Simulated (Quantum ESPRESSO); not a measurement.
# Bands by layer and vacuum level of bilayer T-HfS2, part 4 of 5

How far below the vacuum do the levels of bilayer T-HfS2 lie, and where along the normal do they sit?

Quantum ESPRESSO 7.5; DFT, PBEsol, plane waves, ultrasoft GBRV pseudopotentials, scalar-relativistic (the session's first sound run).

So far, gap on the k-mesh (eV): step 2 (relaxation) 1.24; step 3 (self-consistent run) 1.25.

## Step 6: With spin–orbit coupling: self-consistent run

This step: DFT, PBEsol, plane waves, norm-conserving PseudoDojo pseudopotentials, with spin-orbit coupling (Quantum ESPRESSO 7.5).

Spin–orbit coupling splits and shifts levels of heavy atoms, so the bands are solved again with spinors.

File scf.in:

```
&control
  calculation = 'scf'
  prefix = 'pes'
  outdir = './tmp'
  pseudo_dir = './pp'
  tprnfor = .true.
/
&system
  ibrav = 0
  nat = 6
  ntyp = 2
  ecutwfc = 58.0
  ecutrho = 232.0
  occupations = 'smearing'
  nbnd = 66
  smearing = 'fd'
  degauss = 0.00147
  noncolin = .true.
  lspinorb = .true.
/
&electrons
  conv_thr = 3.6e-08
  mixing_beta = 0.3
  electron_maxstep = 120
  mixing_mode = 'local-TF'
/
ATOMIC_SPECIES
S 32.0600 S.upf
Hf 178.4900 Hf.upf
CELL_PARAMETERS angstrom
 3.639663910 0.000000000 0.000000000
 -1.819831950 3.152039930 0.000000000
 0.000000000 0.000000000 23.914368010
ATOMIC_POSITIONS crystal
S 0.333333330 0.666666670 0.676103080
Hf 0.000000000 0.000000000 0.616802370
S 0.666666670 0.333333330 0.557486840
S 0.333333330 0.666666670 0.442513160
Hf 0.000000000 0.000000000 0.383197630
S 0.666666670 0.333333330 0.323896920
K_POINTS automatic
12 12 1 0 0 0
```

The run is started by

```sh
> OMP_NUM_THREADS=1 mpirun -n 4 pw.x -nk 4 -in scf.in > scf.out
```

The program printed:

```text
[banner, memory and clock lines left out]
Program PWSCF v.7.5 starts

          URL

     Message from routine setup:
     using ibrav=0 with symmetry is DISCOURAGED, use correct ibrav instead

     G-vector sticks info

     bravais-lattice index     =            0
     lattice parameter (alat)  =       6.8780  a.u.
     unit-cell volume          =    1851.4351 (a.u.)^3
     number of atoms/cell      =            6
     number of atomic types    =            2
     number of electrons       =        48.00
     number of Kohn-Sham states=           66
     kinetic-energy cutoff     =      58.0000  Ry
     charge density cutoff     =     232.0000  Ry
     scf convergence threshold =      3.6E-08
     mixing beta               =       0.3000
     number of iterations used =            8  local-TF  mixing
     Exchange-correlation= PBESOL
                           (   1   4  10   8   0   0   0)
     Non magnetic calculation with spin-orbit

     celldm(1)=   6.877968  celldm(2)=   0.000000  celldm(3)=   0.000000
     celldm(4)=   0.000000  celldm(5)=   0.000000  celldm(6)=   0.000000

     crystal axes: (cart. coord. in units of alat)
               a(1) = (   1.000000   0.000000   0.000000 )
               a(2) = (  -0.500000   0.866025   0.000000 )
               a(3) = (   0.000000   0.000000   6.570488 )

     reciprocal axes: (cart. coord. in units 2 pi/alat)
               b(1) = (  1.000000  0.577351 -0.000000 )
               b(2) = (  0.000000  1.154701  0.000000 )
               b(3) = (  0.000000 -0.000000  0.152196 )

     PseudoPot. # 1 for S  read from file:
     ./pp/S.upf
     Pseudo is Norm-conserving + core correction, Zval =  6.0
     Generated using ONCVPSP code by D. R. Hamann
     Using radial grid of 1146 points, 10 beta functions with:
                l(1) =   0
                l(2) =   0
                l(3) =   1
                l(4) =   1
                l(5) =   1
                l(6) =   1
                l(7) =   2
                l(8) =   2
                l(9) =   2
               l(10) =   2

     PseudoPot. # 2 for Hf read from file:
     ./pp/Hf.upf
     Pseudo is Norm-conserving + core correction, Zval = 12.0
     Generated using ONCVPSP code by D. R. Hamann
     Using radial grid of 1696 points, 14 beta functions with:
                l(1) =   0
                l(2) =   0
                l(3) =   1
                l(4) =   1
                l(5) =   1
                l(6) =   1
                l(7) =   2
                l(8) =   2
                l(9) =   2
               l(10) =   2
               l(11) =   3
               l(12) =   3
               l(13) =   3
               l(14) =   3

     atomic species   valence    mass     pseudopotential
     S                 6.00    32.06000     S ( 1.00)
     Hf               12.00   178.49000     Hf( 1.00)

     12 Sym. Ops., with inversion, found

   Cartesian axes

     site n.     atom                  positions (alat units)
         1        S      tau(   1) = (  -0.0000000   0.5773500   4.4423272  )
         2        Hf     tau(   2) = (   0.0000000   0.0000000   4.0526926  )
         3        S      tau(   3) = (   0.5000000   0.2886750   3.6629606  )
         4        S      tau(   4) = (  -0.0000000   0.5773500   2.9075274  )
         5        Hf     tau(   5) = (   0.0000000   0.0000000   2.5177954  )
         6        S      tau(   6) = (   0.5000000   0.2886750   2.1281608  )

     number of k points=    19  Fermi-Dirac smearing, width (Ry)=  0.0015
                       cart. coord. in units 2pi/alat
        k(    1) = (   0.0000000   0.0000000   0.0000000), wk =   0.0069444
        k(    2) = (   0.0000000   0.0962251   0.0000000), wk =   0.0416667
        k(    3) = (   0.0000000   0.1924502   0.0000000), wk =   0.0416667
        k(    4) = (   0.0000000   0.2886753   0.0000000), wk =   0.0416667
        k(    5) = (   0.0000000   0.3849004   0.0000000), wk =   0.0416667
        k(    6) = (   0.0000000   0.4811254   0.0000000), wk =   0.0416667
        k(    7) = (   0.0000000  -0.5773505   0.0000000), wk =   0.0208333
        k(    8) = (   0.0833333   0.1443376   0.0000000), wk =   0.0416667
        k(    9) = (   0.0833333   0.2405627   0.0000000), wk =   0.0833333
        k(   10) = (   0.0833333   0.3367878   0.0000000), wk =   0.0833333
        k(   11) = (   0.0833333   0.4330129   0.0000000), wk =   0.0833333
        k(   12) = (   0.0833333   0.5292380   0.0000000), wk =   0.0833333
        k(   13) = (   0.1666667   0.2886753   0.0000000), wk =   0.0416667
        k(   14) = (   0.1666667   0.3849004   0.0000000), wk =   0.0833333
        k(   15) = (   0.1666667   0.4811254   0.0000000), wk =   0.0833333
        k(   16) = (   0.1666667   0.5773505   0.0000000), wk =   0.0416667
        k(   17) = (   0.2500000   0.4330129   0.0000000), wk =   0.0416667
        k(   18) = (   0.2500000   0.5292380   0.0000000), wk =   0.0833333
        k(   19) = (   0.3333333   0.5773505   0.0000000), wk =   0.0138889

     Dense  grid:   110451 G-vectors     FFT dimensions: (  36,  36, 225)

     Initial potential from superposition of free atoms

     starting charge      47.9964, renormalised to      48.0000

     negative rho (up, down):  4.465E-05 0.000E+00
     Starting wfcs are   72 randomized atomic wfcs

     per-process dynamical memory:   336.3 Mb

     Self-consistent Calculation

     iteration #  1     ecut=    58.00 Ry     beta= 0.30
     Davidson diagonalization with overlap
     ethr =  1.00E-02,  avg # of iterations =  4.2

     Threshold (ethr) on eigenvalues was too large:
     Diagonalizing with lowered threshold

     Davidson diagonalization with overlap
     ethr =  8.32E-04,  avg # of iterations =  1.7

     negative rho (up, down):  2.203E-08 0.000E+00

     total energy              =    -314.88908312 Ry
     estimated scf accuracy    <       0.38562462 Ry

     iteration #  2     ecut=    58.00 Ry     beta= 0.30
     Davidson diagonalization with overlap
     ethr =  8.03E-04,  avg # of iterations =  1.1

     negative rho (up, down):  9.881E-06 0.000E+00

     total energy              =    -314.80406146 Ry
     estimated scf accuracy    <       0.21035213 Ry

     iteration #  3     ecut=    58.00 Ry     beta= 0.30
     Davidson diagonalization with overlap
     ethr =  4.38E-04,  avg # of iterations =  3.2

     total energy              =    -314.84102372 Ry
     estimated scf accuracy    <       0.01269528 Ry

     iteration #  4     ecut=    58.00 Ry     beta= 0.30
     Davidson diagonalization with overlap
     ethr =  2.64E-05,  avg # of iterations =  9.7

[...]
ethr =  2.53E-06,  avg # of iterations =  1.0

     negative rho (up, down):  4.721E-05 0.000E+00

     total energy              =    -314.84190593 Ry
     estimated scf accuracy    <       0.00084651 Ry

     iteration #  9     ecut=    58.00 Ry     beta= 0.30
     Davidson diagonalization with overlap
     ethr =  1.76E-06,  avg # of iterations =  2.7

     negative rho (up, down):  2.731E-04 0.000E+00

     total energy              =    -314.84216614 Ry
     estimated scf accuracy    <       0.00025396 Ry

     iteration # 10     ecut=    58.00 Ry     beta= 0.30
     Davidson diagonalization with overlap
     ethr =  5.29E-07,  avg # of iterations =  1.3

     negative rho (up, down):  3.382E-04 0.000E+00

     total energy              =    -314.84215217 Ry
     estimated scf accuracy    <       0.00017959 Ry

     iteration # 11     ecut=    58.00 Ry     beta= 0.30
     Davidson diagonalization with overlap
     ethr =  3.74E-07,  avg # of iterations =  2.4

     negative rho (up, down):  1.876E-04 0.000E+00

     total energy              =    -314.84219132 Ry
     estimated scf accuracy    <       0.00001092 Ry

     iteration # 12     ecut=    58.00 Ry     beta= 0.30
     Davidson diagonalization with overlap
     ethr =  2.28E-08,  avg # of iterations =  4.0

     negative rho (up, down):  2.291E-05 0.000E+00

     total energy              =    -314.84219282 Ry
     estimated scf accuracy    <       0.00002613 Ry

     iteration # 13     ecut=    58.00 Ry     beta= 0.30
     Davidson diagonalization with overlap
     ethr =  2.28E-08,  avg # of iterations =  1.3

     negative rho (up, down):  5.547E-05 0.000E+00

     total energy              =    -314.84218829 Ry
     estimated scf accuracy    <       0.00001805 Ry

     iteration # 14     ecut=    58.00 Ry     beta= 0.30
     Davidson diagonalization with overlap
     ethr =  2.28E-08,  avg # of iterations =  2.1

     negative rho (up, down):  1.462E-05 0.000E+00

     total energy              =    -314.84219240 Ry
     estimated scf accuracy    <       0.00000039 Ry

     iteration # 15     ecut=    58.00 Ry     beta= 0.30
     Davidson diagonalization with overlap
     ethr =  8.11E-10,  avg # of iterations =  2.8

     negative rho (up, down):  9.622E-06 0.000E+00

     total energy              =    -314.84219283 Ry
     estimated scf accuracy    <       0.00000012 Ry

     iteration # 16     ecut=    58.00 Ry     beta= 0.30
     Davidson diagonalization with overlap
     ethr =  2.58E-10,  avg # of iterations =  2.1

     negative rho (up, down):  1.840E-05 0.000E+00

     total energy              =    -314.84219280 Ry
     estimated scf accuracy    <       0.00000015 Ry

     iteration # 17     ecut=    58.00 Ry     beta= 0.30
     Davidson diagonalization with overlap
     ethr =  2.58E-10,  avg # of iterations =  2.0

     End of self-consistent calculation

          k = 0.0000 0.0000 0.0000 ( 13843 PWs)   bands (ev):

   -61.4969 -61.4969 -61.4969 -61.4969 -35.8113 -35.8113 -35.8112 -35.8112
   -28.0997 -28.0997 -28.0993 -28.0993 -28.0012 -28.0012 -28.0012 -28.0012
   -12.8294 -12.8294 -12.6279 -12.6279 -11.3745 -11.3745 -11.0691 -11.0691
    -4.3331  -4.3331  -3.5588  -3.5588  -2.6092  -2.6092  -2.5735  -2.5735
    -2.5733  -2.5733  -2.5366  -2.5366  -1.1359  -1.1359  -0.0360  -0.0360
     0.0060   0.0060   0.1482   0.1482   0.1482   0.1482   0.2663   0.2663
     2.1470   2.1470   2.1750   2.1750   2.1752   2.1752   2.2168   2.2168
     3.0439   3.0439   3.1394   3.1394   5.6436   5.6436   5.7950   5.7956
     5.8739   5.8744

          k = 0.0000 0.0962 0.0000 ( 13883 PWs)   bands (ev):

   -61.4965 -61.4965 -61.4965 -61.4965 -35.8136 -35.8136 -35.8136 -35.8136
   -28.1011 -28.1011 -28.1007 -28.1007 -28.0120 -28.0120 -28.0120 -28.0120
   -12.7472 -12.7472 -12.5463 -12.5463 -11.3759 -11.3759 -11.0838 -11.0838
    -4.2466  -4.2466  -3.5000  -3.5000  -2.7776  -2.7776  -2.6788  -2.6788
    -2.5478  -2.5478  -2.5056  -2.5056  -0.9049  -0.9049  -0.4753  -0.4753
    -0.3363  -0.3363  -0.1246  -0.1246  -0.0080  -0.0080   0.1201   0.1201
     2.1892   2.1892   2.2413   2.2413   2.4189   2.4189   2.4572   2.4572
     3.1855   3.1855   3.3494   3.3494   5.3287   5.3287   5.6309   5.6309
     5.7741   5.7743

          k = 0.0000 0.1925 0.0000 ( 13857 PWs)   bands (ev):

[...]
5.7004   5.7008

          k = 0.0000 0.2887 0.0000 ( 13828 PWs)   bands (ev):

[...]
5.7861   5.7861

          k = 0.0000 0.3849 0.0000 ( 13770 PWs)   bands (ev):

[...]
6.2343   6.2345

          k = 0.0000 0.4811 0.0000 ( 13790 PWs)   bands (ev):

[...]
6.4557   6.4558

          k = 0.0000-0.5774 0.0000 ( 13778 PWs)   bands (ev):

[...]
6.4622   6.4622

          k = 0.0833 0.1443 0.0000 ( 13861 PWs)   bands (ev):

[...]
5.6677   5.6679

          k = 0.0833 0.2406 0.0000 ( 13822 PWs)   bands (ev):

[...]
5.6157   5.6157

          k = 0.0833 0.3368 0.0000 ( 13797 PWs)   bands (ev):

[...]
5.8535   5.8535

          k = 0.0833 0.4330 0.0000 ( 13795 PWs)   bands (ev):

[...]
6.5261   6.5264

          k = 0.0833 0.5292 0.0000 ( 13799 PWs)   bands (ev):

[...]
6.5151   6.5152

          k = 0.1667 0.2887 0.0000 ( 13791 PWs)   bands (ev):

[...]
5.7282   5.7283

          k = 0.1667 0.3849 0.0000 ( 13772 PWs)   bands (ev):

[...]
6.3814   6.3814

          k = 0.1667 0.4811 0.0000 ( 13802 PWs)   bands (ev):

[...]
6.8206   6.8212

          k = 0.1667 0.5774 0.0000 ( 13784 PWs)   bands (ev):

[...]
6.6599   6.6600

          k = 0.2500 0.4330 0.0000 ( 13818 PWs)   bands (ev):

[...]
6.8817   6.8821

          k = 0.2500 0.5292 0.0000 ( 13814 PWs)   bands (ev):

[...]
6.5796   6.5799

          k = 0.3333 0.5774 0.0000 ( 13806 PWs)   bands (ev):

   -61.4897 -61.4897 -61.4897 -61.4897 -35.8504 -35.8504 -35.8504 -35.8504
   -28.1812 -28.1812 -28.1811 -28.1811 -28.1182 -28.1182 -28.1180 -28.1180
   -11.2991 -11.2991 -11.2371 -11.2371 -11.2020 -11.2020 -11.1392 -11.1392
    -3.7903  -3.7903  -3.6036  -3.6036  -3.5272  -3.5272  -3.4147  -3.4147
    -3.3676  -3.3676  -3.1932  -3.1932  -1.8394  -1.8394  -1.7887  -1.7887
    -1.7620  -1.7620  -1.5206  -1.5206  -1.5182  -1.5182  -1.3739  -1.3739
     2.7810   2.7810   2.9309   2.9309   3.6146   3.6146   3.8049   3.8049
     3.8441   3.8441   4.0487   4.0487   6.0062   6.0062   6.1113   6.1123
     6.3954   6.3963

     the Fermi energy is     0.9027 ev

!    total energy              =    -314.84219277 Ry
     estimated scf accuracy    <          3.0E-09 Ry
     smearing contrib. (-TS)   =      -0.00000000 Ry
     internal energy E=F+TS    =    -314.84219277 Ry

     The total energy is F=E-TS. E is the sum of the following terms:
     one-electron contribution =   -1780.22535982 Ry
     hartree contribution      =     892.58279676 Ry
     xc contribution           =     -82.00793001 Ry
     ewald contribution        =     654.80830030 Ry

     convergence has been achieved in  17 iterations

     Forces acting on atoms (cartesian axes, Ry/au):

     atom    1 type  1   force =     0.00000000   -0.00000000    0.00240368
     atom    2 type  2   force =     0.00000000   -0.00000000    0.00222141
     atom    3 type  1   force =     0.00000000    0.00000000    0.00074152
     atom    4 type  1   force =     0.00000000    0.00000000   -0.00074152
     atom    5 type  2   force =    -0.00000000    0.00000000   -0.00222141
     atom    6 type  1   force =    -0.00000000    0.00000000   -0.00240368

     Total force =     0.004746     Total SCF correction =     0.000097

     XML data file, charge density, pseudopotentials, collected wavefunctions

                                        0.00s GPU  (     401 calls)
```

The job ended after 7.5 min (4 MPI ranks of Arm Neoverse V1, shared host).

Numbers from this step:

| Item | Value |
| --- | --- |
| free energy | -4283.6463 eV |
| Fermi energy | 0.9027 eV |
| gap on the k-mesh | 1.171 eV |

## Step 7: With spin–orbit coupling: planar potential

pp.x writes the bare plus Hartree potential and average.x takes its planar mean, whose flat part in the vacuum is the vacuum level.

File pp.in:

```
&inputpp
  prefix = 'pes'
  outdir = './tmp'
  filplot = 'v.dat'
  plot_num = 11
/
```

File average.in:

```
1
v.dat
1.0
400
3
3.779
```

The run is started by

```sh
> OMP_NUM_THREADS=1 pp.x -in pp.in > pp.out
> OMP_NUM_THREADS=1 average.x < average.in > average.out
```

The program printed:

```text
[banner, memory and clock lines left out]
Program POST-PROC v.7.5 starts

          URL

     ./tmp/pes.save/

     IMPORTANT: XC functional enforced from input :
     Exchange-correlation= PBESOL
                           (   1   4  10   8   0   0   0)
     Any further DFT definition will be discarded
     Please, verify this is what you really want

     G-vector sticks info

     Calling punch_plot, plot_num =  11
     Writing data to file  v.dat
     Message from routine chdens:
     namelist plot not found or invalid, exiting
```

The job ended after 1.7 s (1 MPI rank).

This step gave:

- ionisation potential, upper face: 6.312 eV
- upper vacuum level less the lowest empty level (Kohn–Sham affinity): 5.141 eV
- ionisation potential, lower face: 6.312 eV

The planar mean, electrostatic potential oscillates, so the rows of the table below give means over windows of 1.82 Å about each position, cut where the curve ends. Its maxima inside the range that stand out by 2 % of the span (Å: eV): 8.3: -6.29, 10.0: -6.30, 12.0: 5.33, 13.9: -6.30, 15.6: -6.29. Its minima: 7.8: -9.66, 9.1: -17.7, 10.5: -9.72, 13.4: -9.72, 14.8: -17.7, 16.1: -9.66.

From the valence-band maximum. Table of planar mean, electrostatic potential by z; means over each step:

z (Å), planar mean, electrostatic potential (eV) and a bar from the least value:
```
     0.91        6.3 ##############################
     2.73        6.3 ##############################
     4.55        6.3 ##############################
     6.37        4.8 ###########################
     8.19       -9.1 ###
    10.01      -10.1 #
    11.83        3.0 ########################
    13.65       -8.0 #####
    15.47      -10.8 
    17.29        3.2 #########################
    19.11        6.3 ##############################
    20.93        6.3 ##############################
    22.75        6.3 ##############################
```

[end of part 4 of 5]

[Logs are printed without paths, hosts, clocks, repeated set-up lines and the standing remarks that a program may print on its own settings, such as how far it seeks lower states.]

[Hosts, paths, dates, database ids (printed as entryN), source tags and the programs' standing remarks are cut or masked in the printed files.]

[Maps of the electrostatic potential energy from the unnamed code leave out the sawtooth potential of an applied field or a dipole correction, so their vacuum need not be flat; work functions include it.]
